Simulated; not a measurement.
**The substitutional impurity Mg_B in BP (F-43m) at charge 0**

Aim: the structure, spin and electronic states of Mg_B in BP (F-43m) with charge 0. The model is a cell of 64 host atoms with 1 B taken out and 1 Mg put in.

Method: plane-wave PAW DFT, r2SCAN; relaxation and single points of a defect supercell.

This is a report of a sequence of runs, with most program output left out.

### 1. Set-up

The cell holds 64 atoms: 31 B, 32 P and 1 Mg. Its edges and angles: a = 9.073 Å, b = 9.073 Å, c = 9.073 Å, α = 90.0°, β = 90.0°, γ = 90.0°. It derives from BP (space group F-43m). Nearest the centre at fractional (0.500, 0.500, 0.500): Mg57 at 0.00 Å, P53 at 1.96 Å, P31 at 1.96 Å, P8 at 1.96 Å, P46 at 1.96 Å, B28 at 3.21 Å, B58 at 3.21 Å, B27 at 3.21 Å.

Screening for the image-charge correction: ε∞ = 9.31, ε0 = 9.42, computed on the host (DFPT, PBEsol, on the r2SCAN cell), and a cell off the functional's own equilibrium shifts the ionic part.

The cell's shortest repeat is 9.1 Å.

The run is spin-polarised, with the moment locked to 1 μB.

### 2. Relaxing the atoms, r2SCAN

Random displacements of about 0.05 Å break the site symmetry at the start, so that the relaxation can reach a distorted minimum if there is one. Forces are taken at the zone centre alone. The electron count is odd, so at least one spin is unpaired; this run locks the moment at 1 μB.

Contents of q0_M1.relax_smeared/input.yaml:

```yaml
crystal:
  lattice:
    - [9.07308355, 0.0, 0.0]
    - [0.0, 0.0, -9.07308355]
    - [0.0, 9.07308355, 0.0]
  atoms:
    - { symbol: B, position: [0.0, 0.0, 0.0] }
    - { symbol: B, position: [0.0, 0.25, 0.25] }
    - { symbol: B, position: [0.25, 0.0, 0.25] }
    - { symbol: B, position: [0.25, 0.25, 0.0] }
    - { symbol: P, position: [0.125, 0.125, 0.375] }
    - { symbol: P, position: [0.125, 0.375, 0.125] }
    - { symbol: P, position: [0.375, 0.125, 0.125] }
    - { symbol: P, position: [0.375, 0.375, 0.375] }
    - { symbol: B, position: [0.0, 0.0, 0.5] }
    - { symbol: B, position: [0.0, 0.25, 0.75] }
    - { symbol: B, position: [0.25, 0.0, 0.75] }
    - { symbol: B, position: [0.25, 0.25, 0.5] }
    - { symbol: P, position: [0.125, 0.125, 0.875] }
    - { symbol: P, position: [0.125, 0.375, 0.625] }
    - { symbol: P, position: [0.375, 0.125, 0.625] }
    - { symbol: P, position: [0.375, 0.375, 0.875] }
    - { symbol: B, position: [0.0, 0.5, 0.0] }
    - { symbol: B, position: [0.0, 0.75, 0.25] }
    - { symbol: B, position: [0.25, 0.5, 0.25] }
    - { symbol: B, position: [0.25, 0.75, 0.0] }
    - { symbol: P, position: [0.125, 0.625, 0.375] }
    - { symbol: P, position: [0.125, 0.875, 0.125] }
    - { symbol: P, position: [0.375, 0.625, 0.125] }
    - { symbol: P, position: [0.375, 0.875, 0.375] }
    - { symbol: B, position: [0.0, 0.5, 0.5] }
    - { symbol: B, position: [0.0, 0.75, 0.75] }
    - { symbol: B, position: [0.25, 0.5, 0.75] }
    - { symbol: B, position: [0.25, 0.75, 0.5] }
    - { symbol: P, position: [0.125, 0.625, 0.875] }
    - { symbol: P, position: [0.125, 0.875, 0.625] }
    - { symbol: P, position: [0.375, 0.625, 0.625] }
    - { symbol: P, position: [0.375, 0.875, 0.875] }
    - { symbol: B, position: [0.5, 0.0, 0.0] }
    - { symbol: B, position: [0.5, 0.25, 0.25] }
    - { symbol: B, position: [0.75, 0.0, 0.25] }
    - { symbol: B, position: [0.75, 0.25, 0.0] }
    - { symbol: P, position: [0.625, 0.125, 0.375] }
    - { symbol: P, position: [0.625, 0.375, 0.125] }
    - { symbol: P, position: [0.875, 0.125, 0.125] }
    - { symbol: P, position: [0.875, 0.375, 0.375] }
    - { symbol: B, position: [0.5, 0.0, 0.5] }
    - { symbol: B, position: [0.5, 0.25, 0.75] }
    - { symbol: B, position: [0.75, 0.0, 0.75] }
    - { symbol: B, position: [0.75, 0.25, 0.5] }
    - { symbol: P, position: [0.625, 0.125, 0.875] }
    - { symbol: P, position: [0.625, 0.375, 0.625] }
    - { symbol: P, position: [0.875, 0.125, 0.625] }
    - { symbol: P, position: [0.875, 0.375, 0.875] }
    - { symbol: B, position: [0.5, 0.5, 0.0] }
    - { symbol: B, position: [0.5, 0.75, 0.25] }
    - { symbol: B, position: [0.75, 0.5, 0.25] }
    - { symbol: B, position: [0.75, 0.75, 0.0] }
    - { symbol: P, position: [0.625, 0.625, 0.375] }
    - { symbol: P, position: [0.625, 0.875, 0.125] }
    - { symbol: P, position: [0.875, 0.625, 0.125] }
    - { symbol: P, position: [0.875, 0.875, 0.375] }
    - { symbol: Mg, position: [0.5, 0.5, 0.5] }
    - { symbol: B, position: [0.5, 0.75, 0.75] }
    - { symbol: B, position: [0.75, 0.5, 0.75] }
    - { symbol: B, position: [0.75, 0.75, 0.5] }
    - { symbol: P, position: [0.625, 0.625, 0.875] }
    - { symbol: P, position: [0.625, 0.875, 0.625] }
    - { symbol: P, position: [0.875, 0.625, 0.625] }
    - { symbol: P, position: [0.875, 0.875, 0.875] }
  host:
    repeats: [2, 2, 2]
    atoms:
      - { symbol: B, position: [0.0, 0.0, 0.0] }
      - { symbol: B, position: [0.0, 0.5, 0.5] }
      # ... 6 more atoms of the perfect host
basis:
  ecutwfc: 500
  xc_grid: 2
hamiltonian:
  xc: r2scan
kpoints:
  mp_grid: { grid: [1, 1, 1] }
magnetization:
  spin_polarized: true
  initial_magnetization: 1
  spin_locking: { lock_magnetization: hard }
scf:
  occupations: { method: fermi_dirac, width: 0.01 }
  max_iter: 100
output:
  forces: true
  charged_corrections:
    epsilon: 9.31
    static_epsilon: 9.42
    defect_position: [0.5, 0.5, 0.5]
relax:
  f_tol: 0.01
  max_steps: 80
  random_displacement: { amplitude: 0.05, seed: 5681 }
checkpoint:
  write: "../q0_M1.relax_smeared.run"
  compress: false
  write_wavefunctions: true
  write_every: 100000
```

On the command line:

```bash
$ dft run input.yaml --threads 4 --pin off --max-ram 9420MiB --backend cpu --events-out ev --progress --plain --runs-dir out
```

The job ended after 5.5 min (4 threads of Arm Neoverse N1, shared host; peak memory 1.7 GiB).

Relaxation path:

```tsv
step	energy less that of the first step (eV)	largest force component (eV/Å)
1	0.0000	6.7626
2	-5.3537	2.3169
3	-6.6604	0.5321
4	-6.7807	0.2951
5	-6.6848	0.7090
6	-6.8099	0.0537
7	-6.8116	0.0411
8	-6.8129	0.0319
9	-6.8132	0.0084
10	-6.8132	0.0084
```

Relaxation step 5 was tried and not accepted.

The atoms that moved most (Å, from the sites as typed, ahead of the random displacement, the mean shift of all atoms taken out):

```tsv
atom	dx	dy	dz	length
P53	0.202	-0.201	-0.202	0.349
P8	-0.175	-0.187	0.175	0.310
P31	-0.172	0.173	-0.184	0.305
P46	0.184	0.173	0.172	0.305
B19	-0.052	-0.044	0.011	0.069
B34	-0.011	-0.044	0.052	0.069
B28	-0.051	0.012	-0.044	0.069
B44	0.044	0.012	0.051	0.068
```

The largest force component ends at 0.0084 eV/Å, within the tolerance of 0.01 eV/Å. The energy fell by 6.81 eV, counted from the randomly displaced start.

Neighbours of Mg57 at the end:

```tsv
atom	distance (Å)
P8	2.272
P31	2.272
P46	2.272
P53	2.310
B50	3.251
B51	3.251
B60	3.255
B12	3.272
B34	3.272
B19	3.272
B28	3.275
B44	3.275
B27	3.275
B42	3.275
B58	3.278
B59	3.278
```

### 3. Single point

The relaxed structure is kept and the sampling changed to a 2×2×2 shifted mesh. This run also reports how far each state near the gap is spread, and the spin density at the nuclei.

The sampling is now a 2×2×2 shifted mesh.

Contents of q0_M1.point/input.yaml:

```yaml
crystal:
  checkpoint: "../q0_M1.relax_smeared.run"
  host: checkpoint
basis:
  ecutwfc: 500
  xc_grid: 2
hamiltonian:
  xc: r2scan
kpoints:
  mp_grid: { grid: [2, 2, 2], shift: [0.5, 0.5, 0.5] }
magnetization:
  spin_polarized: true
  initial_magnetization: 1
  spin_locking: { lock_magnetization: hard }
scf:
  occupations: { method: fermi_dirac, width: 0.01 }
  max_iter: 100
output:
  forces: true
  eigenvalues: true
  charged_corrections:
    epsilon: 9.31
    static_epsilon: 9.42
    defect_position: [0.5, 0.5, 0.5]
  eigenstates: { localisation: true }
  populations: true
  efg: {}
  band_densities: [{ bands: [v1, v1] }, { bands: [c1, c1] }]
  write_density: true
  write_potential: true
  volumetric_format: npy
  elf: true
checkpoint:
  read: "../q0_M1.relax_smeared.run"
  write: "../q0_M1.point.run"
  compress: false
  write_wavefunctions: false
  write_every: 100000
```

Run time: 6.3 min. Hardware: 4 threads; peak memory 4.2 GiB; 25 min of CPU time.

Under r2SCAN at a 2×2×2 shifted mesh the largest force component on this structure is 0.23 eV/Å, so it isn't at rest in these settings.

States next to the filling edge at the first k-point, on the run's own zero (eigenstates.tsv). The participation number counts the atoms that a state is spread over, of 64; bands count from 0.

```tsv
spin	band	energy (eV)	occupation	participation	largest share on	share
down	125	7.935	1.00	44.0	B1	0.06
down	126	8.098	1.00	54.1	B17	0.03
down	127	8.518	1.00	50.8	P31	0.04
down	128	8.591	1.00	49.6	P53	0.05
down	129	8.673	1.00	9.1	P8	0.29
down	130	9.399	0.83	16.7	P31	0.15
down	131	9.539	0.00	17.0	P53	0.19
down	132	11.229	0.00	59.7	B4	0.03
down	133	11.250	0.00	60.2	P5	0.02
down	134	11.334	0.00	60.7	P64	0.03
down	135	11.784	0.00	60.2	P16	0.02
up	126	8.071	1.00	54.3	B9	0.03
up	127	8.487	1.00	49.4	P31	0.04
up	128	8.505	1.00	39.2	P53	0.07
up	129	8.549	1.00	11.3	P8	0.26
up	130	9.303	1.00	24.8	P53	0.14
up	131	9.304	1.00	18.4	P31	0.14
up	132	11.211	0.00	59.7	B4	0.03
up	133	11.237	0.00	60.3	P5	0.02
up	134	11.312	0.00	60.8	P64	0.03
up	135	11.760	0.00	60.2	B50	0.02
up	136	11.789	0.00	62.1	P8	0.02
```

Löwdin populations of the atoms near the centre, and their excess over far atoms of the same element, which can also hold differences between inequivalent host sites (the log counts sites from 0):

```tsv
atom	distance from the centre (Å)	electrons	excess
Mg57	0.01	8.558	-
P46	2.26	4.811	0.587
P31	2.27	4.812	0.588
P8	2.28	4.810	0.586
P53	2.32	4.702	0.478
B60	3.26	3.694	-0.003
B51	3.26	3.694	-0.003
B50	3.26	3.694	-0.003
```

The largest moments in the atoms' spheres: P53 0.07, Mg57 0.03, P8 0.03, P46 0.02, P31 0.02, B17 0.02 μB.

Contact couplings A = (2/3) μ0 ge μB gN μN ρs / (2S h), for each element's most abundant magnetic isotope:

```tsv
atom	isotope	distance from the centre (Å)	contact spin density (e/Å³)	A (MHz)
P53	31P	2.32	0.475	127.6
P8	31P	2.28	0.137	36.9
P46	31P	2.26	0.131	35.2
P31	31P	2.27	0.129	34.7
P56	31P	4.98	0.106	28.5
P55	31P	4.98	0.106	28.4
P54	31P	4.99	0.106	28.4
P7	31P	4.98	0.0254	6.8
P6	31P	4.98	0.0253	6.8
P5	31P	4.97	0.0250	6.7
```

Spin density in the ac plane at fractional y = 0.500, through the centre, with atoms of B and Mg within 0.45 Å of it.

Ten even steps from '0' (-0.15 × 1e-2 e/Å³) to '9' (1.77 × 1e-2 e/Å³), each cell a mean:
```
5742000000000000000001233
5531001000000010000111112
2210121100000011001111111
1101343111000000011222111
0012573111000000011232110
0012442321000000011121100
0011113420001110012211100
0001112210111221101111100
0000111001232233200111100
0000000013432233210001000
0000000113322222110000000
0000000122228412110000000
0000000123224134320000000
0010000123321378620001000
0011000123322488510011100
0000010011211354200111000
0000111100111111003210000
0011111210000000023222110
0012331211000000121696310
0012321111000001111797310
1111211111000001101464101
3211110111000000001221013
5211000000000000000100147
2431000000000000000001256
```
Columns run along a (9.1 Å), rows up along c (9.1 Å). Atoms in or near the plane, at fractional coordinates: B at (0.00, 0.00), B at (0.24, 0.24), B at (0.00, 0.50), B at (0.24, 0.75), B at (0.50, 0.00), B at (0.75, 0.25), Mg at (0.50, 0.50), B at (0.75, 0.76).

ELF in the ac plane at fractional y = 0.500, through the centre, with atoms of B and Mg within 0.45 Å of it. It is the smooth field of the valence electrons, not physical close to the nuclei.

Ten even steps from '_' (0.01) to '@' (0.79), each cell a mean:
```
..++%%++::______::++%%**..--####--..____..--####--
**%%%%**==::..::--**@@@@####@@%%++::....--++##@@%%
**########**++++**######**######****++++##########
::--++%%@@%%##%%@@##++==::--==**%%@@####@@@@##==--
__..==##@@**--**@@##--..____::++%%%%====%%@@**::__
____::**##::__--##++::______..--##**____==##++..__
____--**%%==..==##++::______..--**##::::**%%++..__
..::==##@@%%**####**==::....--++##%%####@@%%**--..
==++**##%%##++++**####==..::**%%##**++**####****++
##%%%%##++--::::++##**..____--%%##==::::==**%%@@%%
==##@@**--..__..--==..::==--..--++::____..==%%@@**
__==##++..______......==--==--__....______--****..
..++%%++::______::::..======::..::..____..--####--
**%%@@**==::....==**--..::::..==++::....::++%%@@%%
**######**++--==**%%%%--....==####++====****##%%##
::--++##@@%%########**==..::==**########@@%%**==--
__..--##@@##==**##++--..____::==####++++%%%%++::__
____::**##::__--##++::______..--**++____++##==..__
____--##%%--__==%%**::______..==####::..**%%++..__
..::++%%@@%%**%%@@##==::....--**%%@@##**@@@@**--..
==++**##%%%%**##%%##****==++****##%%####%%%%##**++
##%%%%**++==----++**%%%%##%%@@%%**==----==**##%%%%
==%%%%**--..__..::**%%%%==++@@%%==..____..==##%%++
__==##++..______..++##==__..****--________--****..
```
Columns run along a (9.1 Å), rows up along c (9.1 Å). Atoms in or near the plane, at fractional coordinates: B at (0.00, 0.00), B at (0.24, 0.24), B at (0.00, 0.50), B at (0.24, 0.75), B at (0.50, 0.00), B at (0.75, 0.25), Mg at (0.50, 0.50), B at (0.75, 0.76).

Electrostatic potential energy in the ac plane at fractional y = 0.500, through the centre, with atoms of B and Mg within 0.45 Å of it. With pseudopotentials it is smooth inside the atoms' cores, unlike the true potential.

Ten even steps from '_' (-49 eV) to '@' (12 eV), each cell a mean:
```
__==%%@@@@@@@@@@@@@@%%==__::##@@@@@@@@@@@@@@@@##::
**%%@@@@@@@@@@@@@@@@@@%%**##%%@@@@@@@@@@@@@@@@%%##
@@@@@@@@@@@@@@@@@@@@@@@@@@@@@@@@@@@@@@@@@@@@@@@@@@
@@@@@@@@@@%%%%%%@@@@@@@@@@@@@@@@@@@@%%%%%%@@@@@@@@
@@@@@@@@%%==::++%%@@@@@@@@@@@@@@@@##----**@@@@@@@@
@@@@@@@@##..__::##@@@@@@@@@@@@@@@@++____==%%@@@@@@
@@@@@@@@##--..==%%@@@@@@@@@@@@@@@@##::..++%%@@@@@@
@@@@@@@@@@####%%@@@@@@@@@@@@@@@@@@@@####%%@@@@@@@@
@@@@@@@@@@@@@@@@@@@@@@@@@@@@@@@@@@@@@@@@@@@@@@@@@@
%%@@@@@@@@@@@@@@@@@@@@%%##%%%%@@@@@@@@@@@@@@@@@@%%
--**%%@@@@@@@@@@@@@@%%++::--##@@@@@@@@@@@@@@@@%%==
__--%%@@@@@@@@@@@@@@##::____++%%@@@@@@@@@@@@@@**__
__==%%@@@@@@@@@@@@@@%%--____++%%@@@@@@@@@@@@@@##::
**%%@@@@@@@@@@@@@@@@%%##++**%%@@@@@@@@@@@@@@@@%%##
@@@@@@@@@@@@@@@@@@@@@@@@%%%%@@@@@@@@@@@@@@@@@@@@@@
@@@@@@@@@@@@%%@@@@@@@@@@@@@@@@@@@@@@%%%%@@@@@@@@@@
@@@@@@@@%%++==**@@@@@@@@@@@@@@@@@@%%====##@@@@@@@@
@@@@@@@@##..__--%%@@@@@@@@@@@@@@@@++____==%%@@@@@@
@@@@@@@@##::__--%%@@@@@@@@@@@@@@@@**....++%%@@@@@@
@@@@@@@@%%##++##@@@@@@@@@@@@@@@@@@%%****%%@@@@@@@@
@@@@@@@@@@@@@@@@@@@@@@@@@@@@@@@@@@@@@@@@@@@@@@@@@@
%%@@@@@@@@@@@@@@@@@@@@@@%%%%@@@@@@@@@@@@@@@@@@@@%%
--**%%@@@@@@@@@@@@@@@@**--==%%@@@@@@@@@@@@@@@@%%==
__--%%@@@@@@@@@@@@@@%%--____**@@@@@@@@@@@@@@@@**__
```
Columns run along a (9.1 Å; values clipped at the 3rd and 97th percentile), rows up along c (9.1 Å). Atoms in or near the plane, at fractional coordinates: B at (0.00, 0.00), B at (0.24, 0.24), B at (0.00, 0.50), B at (0.24, 0.75), B at (0.50, 0.00), B at (0.75, 0.25), Mg at (0.50, 0.50), B at (0.75, 0.76).

### 4. One more run at this charge

The first relaxation is repeated from another random start, with a change in its input.

Contents of q0_M1.try0/input.yaml:

```yaml
crystal:
  lattice:
    - [9.07308355, 0.0, 0.0]
    - [0.0, 0.0, -9.07308355]
    - [0.0, 9.07308355, 0.0]
  atoms:
    - { symbol: B, position: [0.0, 0.0, 0.0] }
    - { symbol: B, position: [0.0, 0.25, 0.25] }
[... 5 atom lines left out ...]
    - { symbol: P, position: [0.375, 0.375, 0.375] }
[... 10 atom lines left out ...]
    - { symbol: B, position: [0.25, 0.5, 0.25] }
[... 7 atom lines left out ...]
    - { symbol: B, position: [0.25, 0.5, 0.75] }
    - { symbol: B, position: [0.25, 0.75, 0.5] }
[... 2 atom lines left out ...]
    - { symbol: P, position: [0.375, 0.625, 0.625] }
[... 2 atom lines left out ...]
    - { symbol: B, position: [0.5, 0.25, 0.25] }
[... 7 atom lines left out ...]
    - { symbol: B, position: [0.5, 0.25, 0.75] }
[... 3 atom lines left out ...]
    - { symbol: P, position: [0.625, 0.375, 0.625] }
[... 6 atom lines left out ...]
    - { symbol: P, position: [0.625, 0.625, 0.375] }
[... 3 atom lines left out ...]
    - { symbol: Mg, position: [0.5, 0.5, 0.5] }
    - { symbol: B, position: [0.5, 0.75, 0.75] }
    - { symbol: B, position: [0.75, 0.5, 0.75] }
[... 4 atom lines left out ...]
    - { symbol: P, position: [0.875, 0.875, 0.875] }
  host:
    repeats: [2, 2, 2]
    atoms:
      - { symbol: B, position: [0.0, 0.0, 0.0] }
      - { symbol: B, position: [0.0, 0.5, 0.5] }
      # ... 6 more atoms of the perfect host
basis:
  ecutwfc: 500
  xc_grid: 2
hamiltonian:
  xc: r2scan
kpoints:
  mp_grid: { grid: [1, 1, 1] }
magnetization:
  spin_polarized: true
  initial_magnetization: 1
  spin_locking: { lock_magnetization: hard }
scf:
  occupations: { method: fermi_dirac, width: 0.01 }
  max_iter: 100
output:
  forces: true
  charged_corrections:
    epsilon: 9.31
    static_epsilon: 9.42
    defect_position: [0.5, 0.5, 0.5]
relax:
  f_tol: 0.01
  max_steps: 40
  random_displacement: { amplitude: 0.05, seed: 5781 }
  constraints:
    - { sites: [0, 1, 2, 3, 4, 5, 6, 8, 9, 10, 11, 12, 13, 14, 15, 16, 17, 18, 19, 20, 21, 22, 23, 24, 25, 26, 27, 28, 29, 31, 32, 33, 34, 35, 36, 37, 38, 39, 40, 41, 42, 43, 44, 46, 47, 48, 49, 50, 51, 53, 54, 55, 57, 58, 59, 60, 61, 62, 63], fix: xyz }
```

The job ended after 8.7 min (4 threads; peak memory 1.6 GiB; 34 min of CPU time).

The run converged with other settings, drawn as a test and not checked for convergence; the results below rest on the first set.

What was changed: neighbours alone relax (within 2.8 A).

Its energy stands 0.564 eV above that of the sound run.

From the caveats of place-levels on the r2SCAN run of this state at a 2×2×2 shifted mesh, each cut to its opening words:

- charge 0 (1 μB): its sublattices stand up to 0.0025 Å off the host's, which by the two runs' forces adds about +0.01 eV to its energy against the host's, and moves the band [...]
- charge 0 (1 μB): flagged: stability check not made

### 5. What came out

* charge: 0
* total moment: 1.00 μB, locked in the input
* energy gained in the first finished relaxation of this state as set up: 6.81 eV, from the randomly displaced start
* largest displacement from the ideal sites: 0.35 Å
* neighbours of Mg57: P 2.27, P 2.27, P 2.27, P 2.31, B 3.25, B 3.25, B 3.25, B 3.27, B 3.27, B 3.27, B 3.28, B 3.28, B 3.28, B 3.28 Å
* move of Mg57 off its site: 0.01 Å
* states at the filling edge: filled in part

**Reading.** At charge 0 the cell relaxes by 6.81 eV from its start (a figure that depends in part on that start) in its first finished relaxation; after the last one (r2SCAN) atoms stand up to 0.35 Å from the ideal sites. place-levels (r2SCAN) holds charge 0 at 1 μB. The energy fell by 6.813 eV from the randomly displaced start; against the sites as typed, P53 ends farthest off, by 0.35 Å, once the mean shift is taken out. Under r2SCAN at a 2×2×2 shifted mesh, some levels at the filling edge are filled in part, under a smearing of 0.01 eV. Under r2SCAN the spin or a carrier reads as spread out; as far as it is, those hyperfine couplings shrink as the cell grows and aren't those of a centre alone. Limits: r2SCAN makes the gap too small and tends to spread out bound carriers; force components of up to 0.23 eV/Å remain in a run at the final settings.

[Logs are printed without paths, hosts, clocks, repeated set-up lines and the standing remarks that a program may print on its own settings, such as how far it seeks lower states.]

[Hosts, paths, dates, database ids (printed as entryN), source tags and the programs' standing remarks are cut or masked in the printed files.]

[A defect's name tells the site on which it was built; relaxed atoms can leave that site.]

[For some hosts the program warned that the k-mesh of the response run may be too coarse for force constants and the static dielectric constant; such warnings are not shown here.]
